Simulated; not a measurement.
Rows from a G0W0 calculation on BaZrS3 (Pnma) (G0W0 on PBE, plane waves, PAW; 2×2×2 mesh, 1486 empty bands, screening to 120 eV), in eV. Spin-orbit coupling is left out.

| row | Σx | Σc | Vxc | Z |
| --- | --- | --- | --- | --- |
| A | -18.16 | 2.01 | -15.70 | 0.72 |
| B | -10.03 | -4.31 | -14.68 | 0.74 |
| C | -9.57 | -4.44 | -14.37 | 0.74 |
| D | -9.59 | -4.60 | -14.55 | 0.74 |
| E | -18.20 | 2.10 | -15.64 | 0.72 |
| F | -18.28 | 2.09 | -15.73 | 0.72 |

Question: Which rows are filled states and which are empty ones, and how can one tell?

Filled: A, E and F. Empty: B, C and D. The sign of Σc tells: for a filled state bare exchange, which holds its interaction with itself, lies below Vxc (Σx − Vxc is -2.5 eV or lower here) and screening gives part back as a positive Σc. For an empty state Σx lies above Vxc (+4.6 eV or more) and the Coulomb hole leaves Σc negative.

Measured cost: 30 s on 1 × NVIDIA H100 80GB HBM3 with 8 threads of AMD EPYC 7R13 (Zen 3), shared host (G0W0, PBE, BaZrS3, 20 atoms, k-mesh 2×2×2, cutoff 420 eV, 1486 empty bands, screening cutoff 120 eV, contour deformation).

[Runs of the session that timed out or met a known fault of the program may be left out.]

[Cells called generated may have been cut or substituted from an entry of the Crystallography Open Database or the Materials Project.]

[Hosts, paths, dates, database ids (printed as entryN), source tags and the programs' standing remarks are cut or masked in the printed files.]
